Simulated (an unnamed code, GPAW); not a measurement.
# Energy-loss spectra of CdF2 (model structure) at finite momentum

What would EELS show for CdF2 (model structure) at finite q? The structure is a model built here, which may or may not match a known phase. The cell is first relaxed with the unnamed code.

Main program and level: GPAW 26.7.0; DFT, PBE, plane-wave PAW (GPAW data sets), scalar-relativistic, RPA, finite momentum transfer.

Most raw output is cut from this account.

## Step 1: The starting structure

The cell holds 3 atoms: 1 Cd and 2 F. Cell: a = 2.954 Å, b = 2.954 Å, c = 28.265 Å, α = 90.0°, β = 90.0°, γ = 60.0°. All Cl replaced by F in a single layer of CdCl2. Vacuum lies along c. The height across the vacuum is the one that the program set for its solve, not the one typed.

## Step 2: Relaxation

The structure was built or cut out here, so it is relaxed before any spectrum is computed.

This step: DFT, PBE, plane-wave PAW, default files, scalar-relativistic, relaxation (unnamed code).

input.yaml

```yaml
crystal:
  lattice:
    - [2.9538793087, -2.9e-09, 0.0]
    - [1.4769396569, 2.5581345196, 0.0]
    - [0.0, 0.0, 18.91]
  atoms:
    - { symbol: Cd, position: [0.6666666667, 0.6666666667, 0.5] }
    - { symbol: F, position: [0.0, 0.0, 0.55903418] }
    - { symbol: F, position: [0.3333333333, 0.3333333333, 0.44096582] }
  periodic: [true, true, false]
kpoints:
  mp_grid: { grid: [9, 9, 1] }
scf:
  occupations: { method: fermi_dirac, width: 0.05 }
hamiltonian:
  xc: pbe
output:
  forces: true
  stress: true
relax:
  f_tol: 0.02
  max_steps: 50
  cell: {}
```

The run is started by

```
$ dft run input.yaml --threads 1 --pin off --max-ram 4096MiB --backend cpu --events-out ev --progress --plain --runs-dir out
```

Wall time 45 s (1 thread of Arm Neoverse V2, shared host); peak memory 0.46 GiB.

With the open boundary the program solves in a cell lengthened to 28.3 Å along the normal; volumes below are of that cell.

Relaxation path:

```
step  energy less that of the first step (eV)  largest force component (eV/Å)  volume (Å³)
   1                                   0.0000                          3.7874       213.58
   2                                  -1.4066                          0.9998       234.90
   3                                  -1.7838                          0.2458       257.24
   4                                  -1.8368                          0.0342       273.75
   5                                  -1.8397                          0.0204       271.35
   6                                  -1.8397                          0.0073       271.44
  7*                                  -2.0728                          0.0163       271.44
   8                                  -2.1662                          0.0068       286.04
   9                                  -2.1905                          0.0168       306.26
  10                                  -2.1934                          0.0024       304.35
 11*                                  -2.2354                          0.0050       304.35
  12                                  -2.2357                          0.0084       307.51
  13                                  -2.2352                          0.0072       308.77
 14*                                  -2.2379                          0.0075       308.77
  15                                  -2.2378                          0.0001       309.05
 16*                                  -2.2379                          0.0001       309.05
```

Relaxation steps marked * repeat the geometry before them on a plane-wave basis chosen anew for their cell, so energy and pressure can jump there.

Forces are held to the 12 operations that the run works with; a distortion that breaks them can't arise in this run.

```
cell as run  before  after   change
      a (Å)   2.954  3.553  +20.3 %
      b (Å)   2.954  3.553  +20.3 %
```

The atoms that moved most (Å, along periodic axes as changes of fractional coordinates times the final cell, across vacuum about the mean position):

```
atom     dx     dy      dz  length
  F2  0.000  0.000  -0.122   0.122
  F3  0.000  0.000   0.122   0.122
```

Final coordinates:

```xyz
3
Lattice="3.5532 0.0000 0.0000 1.7766 3.0772 0.0000 0.0000 0.0000 28.2653" Properties=species:S:1:pos:R:3
Cd    3.5532    2.0514    9.4550
F     0.0000    0.0000   10.4493
F     1.7766    1.0257    8.4607
```

The relaxation ends with a largest force component of 5.6e-5 eV/Å.

## Step 3: Ground state

The self-consistent density comes first; it also tells whether there is a gap, which decides the occupations and the need for a Drude term.

This step: DFT, PBE, plane-wave PAW (GPAW data sets), scalar-relativistic, ground state (GPAW 26.7.0).

The cell differs from the one that the last finished run ended in (c 28.265 → 18.910 Å).

gs.py

```python
from ase import Atoms
from ase.dft.bandgap import bandgap
from gpaw import GPAW, PW, FermiDirac

atoms = Atoms(['Cd', 'F', 'F'],
              cell=[[3.553197547471, -0.000000003511, 0.000000000000],
                    [1.776598776776, 3.077159339019, 0.000000000000],
                    [0.000000000000, 0.000000000000, 18.910000000000]],
              scaled_positions=[[0.666666666667, 0.666666666667, 0.500000000000],
                                [1.000000000000, 0.000000000000, 0.552579603500],
                                [0.333333333333, 0.333333333333, 0.447420396500]],
              pbc=[True, True, False])
atoms.calc = GPAW(mode=PW(500), xc='PBE', kpts={'size': (7, 7, 1), 'gamma': True},
                  occupations=FermiDirac(0.05), maxiter=150, txt='gs.txt')
print('energy (eV)', atoms.get_potential_energy())
print('Fermi level (eV)', atoms.calc.get_fermi_level())
print('valence electrons', atoms.calc.get_number_of_electrons())
print('gap (eV)', bandgap(atoms.calc, output=None)[0])
print('direct gap (eV)', bandgap(atoms.calc, direct=True, output=None)[0])
atoms.calc.write('gs.gpw')
```

The run is started by

```
$ OMP_NUM_THREADS=1 python gs.py
```

Read-outs, printed or worked out from the files:

| Quantity | Value |
| --- | --- |
| energy | -10.59 eV |
| Fermi energy | -5.258 eV |
| gap on the k-mesh | 3.824 eV |
| direct gap on the mesh | 3.824 eV |
| electrons | 26 |

There is a gap, 3.82 eV on this mesh (points off the mesh can give less).

## Step 4: Bands for the response

The response needs many more empty bands than the density does.

This step: DFT, PBE, plane-wave PAW (GPAW data sets), scalar-relativistic, bands at fixed density (GPAW 26.7.0).

nscf.py

```python
from ase.dft.bandgap import bandgap
from gpaw import GPAW, FermiDirac

calc = GPAW('gs.gpw').fixed_density(kpts={'size': (24, 24, 1), 'gamma': True}, nbands=55, convergence={'bands': 49},
                                    occupations=FermiDirac(0.001), txt='nscf.txt')
print('gap (eV)', bandgap(calc, output=None)[0])
print('direct gap (eV)', bandgap(calc, direct=True, output=None)[0])
print('top band over the Fermi level (eV)', min(calc.get_eigenvalues(kpt=k)[48] for k in range(len(calc.get_ibz_k_points()))) - calc.get_fermi_level())
calc.write('full.gpw', mode='all')
```

The run is started by

```
$ OMP_NUM_THREADS=1 python nscf.py
```

## Step 5: Loss at finite momentum

At finite momentum transfer the loss function −Im 1/ε shows plasmons and single-particle transitions.

This step: DFT, PBE, plane-wave PAW (GPAW data sets), scalar-relativistic, RPA, finite momentum transfer (GPAW 26.7.0).

eels.py

```python
import numpy as np
from gpaw.response.df import DielectricFunction

df = DielectricFunction('full.gpw', frequencies={'type': 'nonlinear', 'domega0': 0.03, 'omega2': 8},
                        ecut=50,
                        eta=0.2,
                        nbands=49,
                        truncation='2D',
                        txt='df.txt')
for i, q_c in enumerate([[0.0000000000, 0.0416666667, 0.0000000000], [0.0000000000, 0.0833333333, 0.0000000000], [0.0000000000, 0.2083333333, 0.0000000000], [0.0000000000, 0.3333333333, 0.0000000000], [0.0000000000, 0.5000000000, 0.0000000000]]):
    df.get_eels_spectrum(xc='RPA', q_c=np.array(q_c), filename=f'eels_{i}.csv')
```

The run is started by

```
$ OMP_NUM_THREADS=1 python eels.py
```

This step gave:

| Quantity | Value |
| --- | --- |
| centre of weight of the strongest loss peak in the window | 9.595 eV |

The loss function −Im 1/ε(q,E) has structure finer than the step of the table below, so its rows give means over 1 eV, whole bins alone (the curve runs from 0 to 21.9 eV). Peaks (eV: height): q = 0.09 Å⁻¹ 9.6: 0.548, 15.1: 0.387; q = 0.17 Å⁻¹ 9.7: 0.441, 15.2: 0.351; q = 0.43 Å⁻¹ 9.9: 0.225, 12.3: 0.178, 16.5: 0.247; q = 0.68 Å⁻¹ 10.7: 0.149, 17.1: 0.211; q = 1.02 Å⁻¹ 11.9: 0.106, 17.4: 0.168, 19.9: 0.148.

The momentum lies along (0.00, 1.00, 0.00); shown as far as the bands summed reach, 22 eV; for a sheet the height is as the program scales it. Table of loss function −Im 1/ε(q,E) by energy loss; means over each step:

```
energy loss (eV)  q = 0.09 Å⁻¹  q = 0.17 Å⁻¹  q = 0.43 Å⁻¹  q = 0.68 Å⁻¹  q = 1.02 Å⁻¹
               1       0.00139       0.00103        5.9e-4        4.0e-4        2.5e-4
               2       0.00323       0.00237       0.00133        8.9e-4        5.6e-4
               3       0.00683       0.00492       0.00270       0.00174       0.00104
               4        0.0249        0.0179        0.0110       0.00606       0.00316
               5         0.133        0.0825        0.0349        0.0232        0.0110
               6         0.226         0.158        0.0706        0.0352        0.0189
               7         0.211         0.154        0.0853        0.0553        0.0289
               8         0.231         0.172        0.0974        0.0691        0.0537
               9         0.320         0.222         0.120        0.0879        0.0531
              10         0.378         0.334         0.201         0.122        0.0731
              11         0.218         0.196         0.159         0.135        0.0892
              12         0.268         0.231         0.162         0.125        0.0979
              13         0.253         0.219         0.152         0.118        0.0854
              14         0.239         0.210         0.144         0.112        0.0893
              15         0.343         0.304         0.193         0.138         0.102
              16         0.297         0.303         0.243         0.173         0.126
              17         0.216         0.232         0.231         0.203         0.154
              18         0.187         0.197         0.195         0.177         0.147
              19         0.178         0.182         0.174         0.156         0.128
              20         0.176         0.183         0.179         0.163         0.144
              21         0.171         0.178         0.170         0.152         0.129
```

## Step 6: Outcome

```
centre of weight of the strongest loss peak in the window (loss at finite momentum, q = 0.09 per Å) : 9.59 eV
```

In words: At q = 0.09 Å⁻¹ the loss function has distinct maxima near 9.6 eV, 12.1 eV, 13.2 eV and 15.1 eV. Heights and fine structure depend on the k-mesh and the broadening typed. The window ends at 22 eV, and stronger loss can lie above it. Excitons are missing, and the PBE gap sets the onset of loss too low as a rule.

[Machine, clock and banner lines and Python warnings are left out of the logs.]

[Logs are printed without paths, hosts, clocks, repeated set-up lines and the standing remarks that a program may print on its own settings, such as how far it seeks lower states.]

[Hosts, paths, dates, database ids (printed as entryN), source tags and the programs' standing remarks are cut or masked in the printed files.]
